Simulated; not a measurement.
**The hydrogen interstitial H_i (bond centre, by S) in Cs2S (Pnma) at charge +1**

Wanted: the geometry of H_i (bond centre, by S) at charge +1 in Cs2S (Pnma), and the states that it brings. We take a cell of 144 host atoms with 1 H put in.

Method: plane-wave PAW DFT, LDA; relaxation and single points of a defect supercell at fixed charge in a uniform background.

## Step 1: The structure

The cell holds 145 atoms: 96 Cs, 48 S and 1 H. Cell: a = 16.486 Å, b = 15.559 Å, c = 20.216 Å, α = 90.0°, β = 90.0°, γ = 90.0°. It derives from Cs2S (space group Pnma). Nearest the centre at fractional (0.353, 0.417, 0.632): H145 at 0.00 Å, S46 at 1.29 Å, Cs42 at 2.00 Å, Cs37 at 3.29 Å, Cs13 at 3.29 Å, Cs39 at 3.51 Å, Cs15 at 3.51 Å, Cs116 at 3.99 Å. The cell carries charge +1.

Known beforehand: the electronic dielectric constant, (4.33, 4.30, 4.49), and the static one, (10.42, 9.76, 9.45), computed on the host (DFPT, PBEsol, on the LDA cell), and a cell off the functional's own equilibrium shifts the ionic part.

The cell's shortest repeat is 15.6 Å.

## Step 2: Geometry, LDA

Each atom starts 0.05 Å or so off its site in a random direction: a symmetric start keeps its symmetry, and would miss off-centre moves and Jahn–Teller distortions. Forces are taken at the zone centre alone. The cell holds 1 electron fewer than the neutral one, with a uniform background that keeps it neutral on the whole.

qp1.relax_smeared/input.yaml reads:

```yaml
crystal:
  lattice:
    - [8.24282101, 0.0, 0.0]
    - [0.0, 5.18628887, 0.0]
    - [0.0, 0.0, 10.1080325]
  atoms:
    - { symbol: Cs, position: [0.47054774, 0.75, 0.32482536] }
    - { symbol: Cs, position: [0.52945226, 0.25, 0.67517464] }
    - { symbol: Cs, position: [0.97054774, 0.75, 0.17517464] }
    - { symbol: Cs, position: [0.02945226, 0.25, 0.82482536] }
    - { symbol: Cs, position: [0.35361544, 0.75, 0.92767891] }
    - { symbol: Cs, position: [0.64638456, 0.25, 0.07232109] }
    - { symbol: Cs, position: [0.85361544, 0.75, 0.57232109] }
    - { symbol: Cs, position: [0.14638456, 0.25, 0.42767891] }
    - { symbol: S, position: [0.25788929, 0.75, 0.61239204] }
    - { symbol: S, position: [0.74211071, 0.25, 0.38760796] }
    - { symbol: S, position: [0.75788929, 0.75, 0.88760796] }
    - { symbol: S, position: [0.24211071, 0.25, 0.11239204] }
  supercell: [2, 3, 2]
  defects:
    - { interstitial: { symbol: H, position: [0.352689, 0.416667, 0.631961] } }
total_charge: 1
basis:
  ecutwfc: 420
  xc_grid: 2
hamiltonian:
  xc: lda
kpoints:
  mp_grid: { grid: [1, 1, 1] }
scf:
  occupations: { method: fermi_dirac, width: 0.01 }
  max_iter: 100
output:
  forces: true
  charged_corrections: { epsilon: [4.33, 4.3, 4.49], static_epsilon: [10.42, 9.76, 9.45] }
relax:
  f_tol: 0.01
  max_steps: 80
  random_displacement: { amplitude: 0.05, seed: 7 }
checkpoint:
  write: "../qp1.relax_smeared.run"
  compress: false
  write_wavefunctions: true
  write_every: 100000
```

Launch:

```bash
dft run input.yaml --threads 4 --pin off --max-ram 15073MiB --backend cpu --events-out ev --progress --plain --runs-dir out
```

Numbers of over 12 decimals in the logs are rounded to 6 here.

Output:

```text
[... repeated set-up lines and file paths are left out, and long positions are rounded to six places ...]
Engine: dft, aarch64-unknown-linux-gnu
Pseudopotentials: kind: paw
Pseudopotential: Cs, paw, valence charge 9, recommended cutoff 420 eV (normal), Cs.paw
Pseudopotential: S, paw, valence charge 6, recommended cutoff 420 eV (normal), S.paw
Pseudopotential: H, paw, valence charge 1, recommended cutoff 420 eV (normal), H.paw
Functional definition: SPW92
  exchange = slater_x
  correlation = pw_c
Crystal: 145 atoms, lattice volume = 5185.378 Å³
Basis set: ecut = 420 eV, 101271 PW (Γ), exchange–correlation on 240×216×288 points (8 copies of the dense FFT grid, shifted against one another)
Bands: 721, of which v1, the nominal top of the filled ones, is band 576 counted from 1 (575 counted from 0)
Symmetry: 1 space group operations
k-points: 1
Non-local potential: Cs, projectors of the file, l = 0: 3, l = 1: 2, l = 2: 2, l = 3: 2
Non-local potential: S, projectors of the file, l = 0: 2, l = 1: 2, l = 2: 2
Non-local potential: H, projectors of the file, l = 0: 2, l = 1: 1
PAW form: soft (Blöchl's): semilocal exchange-correlation on the pseudo side does not see the compensation charge
PAW frozen core: Cs, regenerated for the run's functional, and the local potential with it (the file was generated under x = pbe(κ = 0.804, μ = 0.219515), c = pbe(β = 0.066725))
PAW frozen core: S, regenerated for the run's functional, and the local potential with it (the file was generated under x = pbe(κ = 0.804, μ = 0.219515), c = pbe(β = 0.066725))
PAW one-centre angular grid: Cs, 194 points (default); XC on 64 Gauss nodes
PAW one-centre angular grid: S, 110 points (default); XC on 64 Gauss nodes
PAW one-centre angular grid: H, 110 points (default); XC on 64 Gauss nodes
Initial density: superposition of atomic densities (neutral atoms scaled as one to the charged cell's electrons: chi_scale 0, normalization atom), corrected by the library's trained network
Initial wavefunctions: pseudopotential atomic-orbital guess
Functional: x = slater, c = lda
SCF iter   1: F=—  HF=-570388.733386 eV  |F-HF|=—  |Δ(HF+E_count)|=         —  Δρ=4.57e-3  dr2=1.74e0  ethr=1.77e-3  ⟨swp⟩=9.0  Hψ=3794  notcnv=0  defer=107
preconditioner: auto → Resta (q_TF=auto, 2.123 Å⁻¹)  ε∞=3.7  [insulator: Δε(μ)=2.061 eV  Ē_g=9.766 eV  σ=0.010 eV  W_gap=1.00  n_scr=844 (ndim 8)  ℏωp=16.0 eV  f_vac=0.000  D(μ)=0.00/eV (n_scr^D=0)  ε∞_Penn≈3.7]
SCF iter   2: F=—  HF=-570388.262866 eV  |F-HF|=—  |Δ(HF+E_count)|=   4.71e-1  Δρ=2.25e-3  dr2=2.64e-1  ethr=1.51e-4  ⟨swp⟩=2.0  Hψ=1412  notcnv=0  defer=136
SCF iter   3: F=—  HF=-570388.195954 eV  |F-HF|=—  |Δ(HF+E_count)|=   6.69e-2  Δρ=6.00e-4  dr2=2.14e-2  ethr=2.29e-5  ⟨swp⟩=2.0  Hψ=732  notcnv=0  defer=139
SCF iter   4: F=—  HF=-570388.192755 eV  |F-HF|=—  |Δ(HF+E_count)|=   3.20e-3  Δρ=9.40e-5  dr2=7.70e-4  ethr=1.86e-6  ⟨swp⟩=3.0  Hψ=1050  notcnv=0  defer=139
SCF iter   5: F=—  HF=-570388.194794 eV  |F-HF|=—  |Δ(HF+E_count)|=   2.04e-3  Δρ=3.67e-5  dr2=1.34e-4  ethr=6.68e-8  ⟨swp⟩=3.0  Hψ=1295  notcnv=0  defer=139
SCF iter   6: F=—  HF=-570388.194786 eV  |F-HF|=—  |Δ(HF+E_count)|=   7.84e-6  Δρ=1.05e-5  dr2=8.56e-6  ethr=1.17e-8  ⟨swp⟩=2.0  Hψ=1158  notcnv=0  defer=139
SCF iter   7: F=-570388.194788 eV  HF=-570388.194788 eV  |F-HF|=3.92e-7  |Δ(HF+E_count)|=   1.54e-6  Δρ=2.71e-6  dr2=7.75e-7  ethr=2.17e-10  ⟨swp⟩=4.0  Hψ=2357  notcnv=0
SCF 1 converged in 7 iterations: F = -570388.194788 eV  dr2 = 7.75e-7
  greatest PAW one-centre occupation: 0.930 electrons in one spin orbital (limit 2), on the Cs atom at site 41 (counted from 0), in its partial waves of l = 0
relax step   1: F+E_penalty+E_count = -570388.19478760 eV  Δ(F+E_penalty+E_count) = +0.000e0 eV  max|allowed force component| = 4.019e0 eV/Å  Δτ_max = 0.0000 Å  (7 SCF iters, dr2 threshold 2.50e-6 eV, accepted)
[... the SCF cycles and remarks between the steps are left out from here to the last step ...]
relax step   2: F+E_penalty+E_count = -570388.94460843 eV  Δ(F+E_penalty+E_count) = -7.498e-1 eV  max|allowed force component| = 1.737e0 eV/Å  Δτ_max = 0.1950 Å  (5 SCF iters, dr2 threshold 1.00e-4 eV, accepted)
relax step   3: F+E_penalty+E_count = -570389.27165921 eV  Δ(F+E_penalty+E_count) = -3.271e-1 eV  max|allowed force component| = 2.329e-1 eV/Å  Δτ_max = 0.1050 Å  (5 SCF iters, dr2 threshold 1.00e-4 eV, accepted)
relax step   4: F+E_penalty+E_count = -570389.34083035 eV  Δ(F+E_penalty+E_count) = -6.917e-2 eV  max|allowed force component| = 2.051e-1 eV/Å  Δτ_max = 0.2000 Å  (6 SCF iters, dr2 threshold 3.39e-6 eV, accepted)
relax step   5: F+E_penalty+E_count = -570389.38093836 eV  Δ(F+E_penalty+E_count) = -4.011e-2 eV  max|allowed force component| = 3.841e-1 eV/Å  Δτ_max = 0.2000 Å  (6 SCF iters, dr2 threshold 2.63e-6 eV, accepted)
relax step   6: F+E_penalty+E_count = -570389.42252121 eV  Δ(F+E_penalty+E_count) = -4.158e-2 eV  max|allowed force component| = 7.903e-1 eV/Å  Δτ_max = 0.1951 Å  (4 SCF iters, dr2 threshold 1.00e-4 eV, accepted)
relax step   7: F+E_penalty+E_count = -570389.48416929 eV  Δ(F+E_penalty+E_count) = -6.165e-2 eV  max|allowed force component| = 4.973e-1 eV/Å  Δτ_max = 0.2000 Å  (4 SCF iters, dr2 threshold 1.00e-4 eV, accepted)
relax step   8: F+E_penalty+E_count = -570389.53395147 eV  Δ(F+E_penalty+E_count) = -4.978e-2 eV  max|allowed force component| = 3.003e-1 eV/Å  Δτ_max = 0.2000 Å  (4 SCF iters, dr2 threshold 9.79e-5 eV, accepted)
relax step   9: F+E_penalty+E_count = -570389.56065077 eV  Δ(F+E_penalty+E_count) = -2.670e-2 eV  max|allowed force component| = 3.399e-1 eV/Å  Δτ_max = 0.1924 Å  (5 SCF iters, dr2 threshold 3.29e-5 eV, accepted)
relax step  10: F+E_penalty+E_count = -570389.56528812 eV  Δ(F+E_penalty+E_count) = -4.637e-3 eV  max|allowed force component| = 2.348e-1 eV/Å  Δτ_max = 0.1440 Å  (5 SCF iters, dr2 threshold 4.21e-5 eV, accepted)
relax step  11: F+E_penalty+E_count = -570389.57534431 eV  Δ(F+E_penalty+E_count) = -1.006e-2 eV  max|allowed force component| = 5.187e-2 eV/Å  Δτ_max = 0.0282 Å  (4 SCF iters, dr2 threshold 2.63e-5 eV, accepted)
relax step  12: F+E_penalty+E_count = -570389.57771304 eV  Δ(F+E_penalty+E_count) = -2.369e-3 eV  max|allowed force component| = 1.468e-2 eV/Å  Δτ_max = 0.0321 Å  (6 SCF iters, dr2 threshold 1.68e-7 eV, accepted)
relax step  13: F+E_penalty+E_count = -570389.57970372 eV  Δ(F+E_penalty+E_count) = -1.991e-3 eV  max|allowed force component| = 2.875e-2 eV/Å  Δτ_max = 0.0594 Å  (6 SCF iters, accepted)
relax step  14: F+E_penalty+E_count = -570389.58050638 eV  Δ(F+E_penalty+E_count) = -8.027e-4 eV  max|allowed force component| = 1.358e-2 eV/Å  Δτ_max = 0.0436 Å  (6 SCF iters, accepted)
SCF iter   1: F=—  HF=-570389.579187 eV  |F-HF|=—  |Δ(HF+E_count)|=         —  Δρ=2.03e-4  dr2=1.51e-3  ethr=1.59e-6  ⟨swp⟩=7.0  Hψ=2445  notcnv=0  defer=136
SCF iter   2: F=—  HF=-570389.578885 eV  |F-HF|=—  |Δ(HF+E_count)|=   3.02e-4  Δρ=1.03e-4  dr2=3.42e-4  ethr=1.31e-7  ⟨swp⟩=2.0  Hψ=1281  notcnv=0  defer=136
SCF iter   3: F=—  HF=-570389.578823 eV  |F-HF|=—  |Δ(HF+E_count)|=   6.17e-5  Δρ=1.36e-5  dr2=1.29e-5  ethr=2.97e-8  ⟨swp⟩=3.0  Hψ=1418  notcnv=0  defer=136
SCF iter   4: F=—  HF=-570389.580774 eV  |F-HF|=—  |Δ(HF+E_count)|=   1.95e-3  Δρ=3.84e-6  dr2=1.36e-6  ethr=1.12e-9  ⟨swp⟩=2.0  Hψ=1158  notcnv=0  defer=136
SCF iter   5: F=—  HF=-570389.580774 eV  |F-HF|=—  |Δ(HF+E_count)|=   9.09e-8  Δρ=1.33e-6  dr2=1.80e-7  ethr=1.18e-10  ⟨swp⟩=2.0  Hψ=1161  notcnv=0  defer=136
SCF iter   6: F=-570389.580774 eV  HF=-570389.580774 eV  |F-HF|=6.98e-10  |Δ(HF+E_count)|=   1.94e-8  Δρ=3.06e-7  dr2=7.21e-9  ethr=8.68e-12  ⟨swp⟩=4.0  Hψ=2018  notcnv=0
SCF 15 converged in 6 iterations: F = -570389.580774 eV  dr2 = 7.21e-9
relax step  15: F+E_penalty+E_count = -570389.58077392 eV  Δ(F+E_penalty+E_count) = -2.675e-4 eV  max|allowed force component| = 4.347e-3 eV/Å  Δτ_max = 0.0204 Å  (6 SCF iters, accepted)
NSCF: frozen V_eff on 1 k-points
the band table was solved once a step of the walk had ended and its energy, with any forces and stress, was formed, with the checks that follow a solve (2747 applications of the Hamiltonian). They found nothing against the state; [...]
SCF converged after 6 iterations
Free energy (F): -570389.580774 eV
Harris-Foulkes:  -570389.580774 eV  (|F-HF|=6.98e-10)
Internal energy: -570389.580774 eV  (E = F + TS)
E sigma→0 (E₀):  -570389.580774 eV
Fermi energy:    6.851708 eV
--- Per-component energies (eV) ---
  E_band       = -3257.154127
  E_kinetic    = 18976.052833
  E_local      = -23985.749692  (includes V_loc(G=0)·N_el)
  E_nonlocal   = 4545.786401
  E_hartree    = 8114.436911
  E_xc         = -21335.403684
  E_vxc        = -16532.276705  (∫ρ·V_xc dr)
  E_paw        = -497983.499967  (= ΣΔE_a)
  E_vpaw       = -2489.839396  (= ΣTr[D̂ρ^β])
  E_aug_tail   = -0.001158  (compensation charges beyond the density's cutoff)
  E_ewald      = -58754.529301
  E_core_change = 33.326882  (= ΣΔE_core)
  E_smearing   = -0.000000  (= −TS)
  E_closure    = -0.000000  (closes the sum)
  E_deformation_potential = 13.664515  (in the stress; not in F)
  Σ components = -570389.580774   (vs F -570389.580774, Δ=0.00e0)
--- Forces (eV/Å), atoms counted from 1 ---
  atom   1  Cs     0.00032303     0.00003023    -0.00083568
  atom   2  Cs     0.00048249    -0.00023014     0.00012028
  [... 10 atoms left out ...]
  atom  13  Cs     0.00105669     0.00301483     0.00035067
  [... 1 atom left out ...]
  atom  15  Cs     0.00137387    -0.00053414    -0.00142022
  [... 21 atoms left out ...]
  atom  37  Cs     0.00092397    -0.00285041     0.00024853
  [... 1 atom left out ...]
  atom  39  Cs     0.00091647    -0.00022130    -0.00112131
  [... 2 atoms left out ...]
  atom  42  Cs     0.00197575    -0.00006998     0.00189998
  atom  43  Cs    -0.00042263     0.00024008     0.00097341
  [... 2 atoms left out ...]
  atom  46  S     -0.00434696     0.00122140    -0.00074147
  [... 1 atom left out ...]
  atom  48  S      0.00021285     0.00022931     0.00061750
  [... 67 atoms left out ...]
  atom 116  Cs     0.00200164     0.00005833     0.00096370
  [... 28 atoms left out ...]
  atom 145  H     -0.00134498    -0.00076669     0.00202764
  max |Σ_I F_I| component: 6.31e-6 eV/Å
--- Charged-cell corrections in eV (Makov–Payne, q = +1.000 e, ε = [10.420, 9.760, 9.450]) ---
  F (periodic)     = -570389.580774  (uncorrected; the corrections below are reported, never added to it)
  E_corr1          = +0.116603  (monopole, q²α_M/2ε̄L, of the cell on which ε is isotropic)
  F Makov-Payne    = -570389.464171  (F + E_corr1; no measured alignment; for a localised charge, not one spread in a band: unchecked)
  no potential alignment in this run, which stands beside a crystal: run the host's input off dft write-host-input, and read the two finished runs by dft place-levels (neither reads a slab, a wire or a sheet, whose cell leaves a vacuum)
--- Band table (eV) ---
  k-point 0: bands = ["-15.9970", "-15.8276", "-15.8092", "-15.7767", [... 713 left out ...] "10.3172", "10.3237", "10.3382", "10.3529"]
--- Relaxed structure (15 steps of the walk, 15 accepted, 0 SCFs on fresh bases) ---
  F+E_penalty+E_count = -570389.58077392 eV   max|allowed force component| = 4.347e-3 eV/Å
  atoms:
    - { symbol: Cs, position: [0.233767, 0.249221, 0.162067] }
    - { symbol: Cs, position: [0.263720, 0.082715, 0.335838] }
    [... 10 atoms left out ...]
    - { symbol: Cs, position: [0.230413, 0.243420, 0.656606] }
    [... 1 atom left out ...]
    - { symbol: Cs, position: [0.484820, 0.237515, 0.584685] }
    [... 21 atoms left out ...]
    - { symbol: Cs, position: [0.230414, 0.589969, 0.656628] }
    [... 1 atom left out ...]
    - { symbol: Cs, position: [0.484848, 0.595987, 0.584650] }
    [... 2 atoms left out ...]
    - { symbol: Cs, position: [0.325141, 0.416716, 0.527802] }
    - { symbol: Cs, position: [0.431269, 0.586530, 0.787207] }
    [... 2 atoms left out ...]
    - { symbol: S, position: [0.381628, 0.416633, 0.687233] }
    [... 1 atom left out ...]
    - { symbol: S, position: [0.125188, 0.416702, 0.557750] }
    [... 67 atoms left out ...]
    - { symbol: Cs, position: [0.592467, 0.416673, 0.720577] }
    [... 28 atoms left out ...]
    - { symbol: H, position: [0.445230, 0.416818, 0.643301] }
```

It took 21 min on 4 threads of Arm Neoverse V2, shared host; peak memory 8.6 GiB; 81 min of CPU time.

Relaxation path:

| step | energy less that of the first step (eV) | largest force component (eV/Å) |
| --- | --- | --- |
| 1 | 0.0000 | 4.0187 |
| 2 | -0.7498 | 1.7369 |
| 3 | -1.0769 | 0.2329 |
| 4 | -1.1460 | 0.2051 |
| 5 | -1.1862 | 0.3841 |
| 6 | -1.2277 | 0.7903 |
| 7 | -1.2894 | 0.4973 |
| 8 | -1.3392 | 0.3003 |
| 9 | -1.3659 | 0.3399 |
| 10 | -1.3705 | 0.2348 |
| 11 | -1.3806 | 0.0519 |
| 12 | -1.3829 | 0.0147 |
| 13 | -1.3849 | 0.0288 |
| 14 | -1.3857 | 0.0136 |
| 15 | -1.3860 | 0.0043 |

The atoms that moved most (Å, from the sites as typed, ahead of the random displacement, the mean shift of all atoms taken out):

| atom | dx | dy | dz | length |
| --- | --- | --- | --- | --- |
| H145 | 1.524 | 0.002 | 0.228 | 1.541 |
| Cs116 | 0.316 | 0.000 | 0.135 | 0.344 |
| S120 | -0.319 | 0.001 | 0.073 | 0.327 |
| S46 | 0.173 | -0.001 | -0.134 | 0.219 |
| Cs114 | -0.213 | 0.000 | 0.047 | 0.219 |
| Cs39 | -0.008 | 0.196 | -0.061 | 0.206 |
| Cs15 | -0.009 | -0.195 | -0.060 | 0.204 |
| Cs13 | -0.082 | -0.103 | -0.119 | 0.177 |

The largest force component ends at 0.0043 eV/Å, within the tolerance of 0.01 eV/Å. The energy fell by 1.39 eV, counted from the randomly displaced start.

Neighbours of H145 at the end:

| atom | distance (Å) |
| --- | --- |
| S46 | 1.374 |
| Cs116 | 2.887 |
| Cs42 | 3.061 |
| S120 | 3.083 |
| Cs39 | 3.099 |
| Cs15 | 3.100 |
| Cs43 | 3.936 |
| Cs19 | 3.939 |

[end of part 1 of 2]

[Logs are printed without paths, hosts, clocks, repeated set-up lines and the standing remarks that a program may print on its own settings, such as how far it seeks lower states.]

[Hosts, paths, dates, database ids (printed as entryN), source tags and the programs' standing remarks are cut or masked in the printed files.]

[A defect's name tells the site on which it was built; relaxed atoms can leave that site.]

[For some hosts the program warned that the k-mesh of the response run may be too coarse for force constants and the static dielectric constant; such warnings are not shown here.]
